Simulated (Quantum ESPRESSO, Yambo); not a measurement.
A series of runs on Al2O3 (Corundum).

```
Al O
1.0
     2.38025    1.37424    4.33187
    -2.38025    1.37424    4.33187
     0.00000   -2.74848    4.33187
Al O
4 6
Direct
  0.35216 0.35216 0.35216
  0.14784 0.14784 0.14784
  0.64784 0.64784 0.64784
  0.85216 0.85216 0.85216
  0.55668 0.94332 0.25000
  0.25000 0.55668 0.94332
  0.94332 0.25000 0.55668
  0.44332 0.05668 0.75000
  0.75000 0.44332 0.05668
  0.05668 0.75000 0.44332
```

The cell and positions come from the Crystallography Open Database and are kept as given unless a step says otherwise.

Gaps on the mesh. One mesh (4×4×4), Godby-Needs plasmon pole, 149 bands in every cell; hydrostatic strain per length. Fractional positions are the same in all cells, though this structure has free coordinates, so these are clamped-ion slopes. Program: Yambo 5.3.0.

| run | strain (%) | PBE gap (eV) | G0W0 gap (eV) |
| --- | --- | --- | --- |
| -2 % | -2 | 7.050 | 9.366 |
| +0 % | 0 | 6.266 | 8.446 |
| +1 % | 1 | 5.893 | 7.999 |
| +2 % | 2 | 5.531 | 7.562 |

Fit the last column against the strain by a parabola and predict the withheld run, -1 % (strain = -1). How good is the prediction?

A parabola y = a + b x + c x² by least squares on 4 rows; the slopes between neighbouring rows, -0.4603, -0.4469 and -0.4370 eV per %, show how far the series bends.

G0W0: 8.445 −0.4511 x +0.0046 x² eV, with an r.m.s. residual of 0.000 eV. It predicts 8.901 eV; the run gave 8.898 eV, a miss of −0.003 eV, 0 % of the range of the series. The prediction is good.

At zero strain the slopes are −380 (PBE) and −451 (G0W0) meV per %. A change of 1 % in length is 3 % in volume, so the volume deformation potential of this gap is -15.04 eV in G0W0.

Limits: not at the basis limit.

Wall times in the study that this comes from, which may hold more runs than are used here (PBE, Al2O3, 10 atoms, cutoff 72 Ry), on shared hosts:

| program | run | k-mesh | bands | screening cutoff | frequencies | hardware | runs | wall time |
| --- | --- | --- | --- | --- | --- | --- | --- | --- |
| Quantum ESPRESSO's pw.x | SCF | 6×6×6 | – | – | – | 4 MPI ranks of Intel Xeon Platinum 8488C (Sapphire Rapids) | 5 | 38 to 41 s each |
| Quantum ESPRESSO's pw.x | states at fixed density | 4×4×4 | 149 | – | – | 4 MPI ranks of Intel Xeon Platinum 8488C (Sapphire Rapids) | 5 | 30 to 31 s each |

Each time is that of one step. Some steps read the files of earlier runs, which need not all be listed here.

[Paths, hosts, dates, memory and timing lines, banners, echoed tables and standing remarks are left out of the program output.]

[Logs are printed without paths, hosts, clocks, repeated set-up lines and the standing remarks that a program may print on its own settings, such as how far it seeks lower states.]

[Runs of the session that timed out or met a known fault of the program may be left out.]

[Hosts, paths, dates, database ids (printed as entryN), source tags and the programs' standing remarks are cut or masked in the printed files.]

[This study's Quantum ESPRESSO runs used version 7.5.]
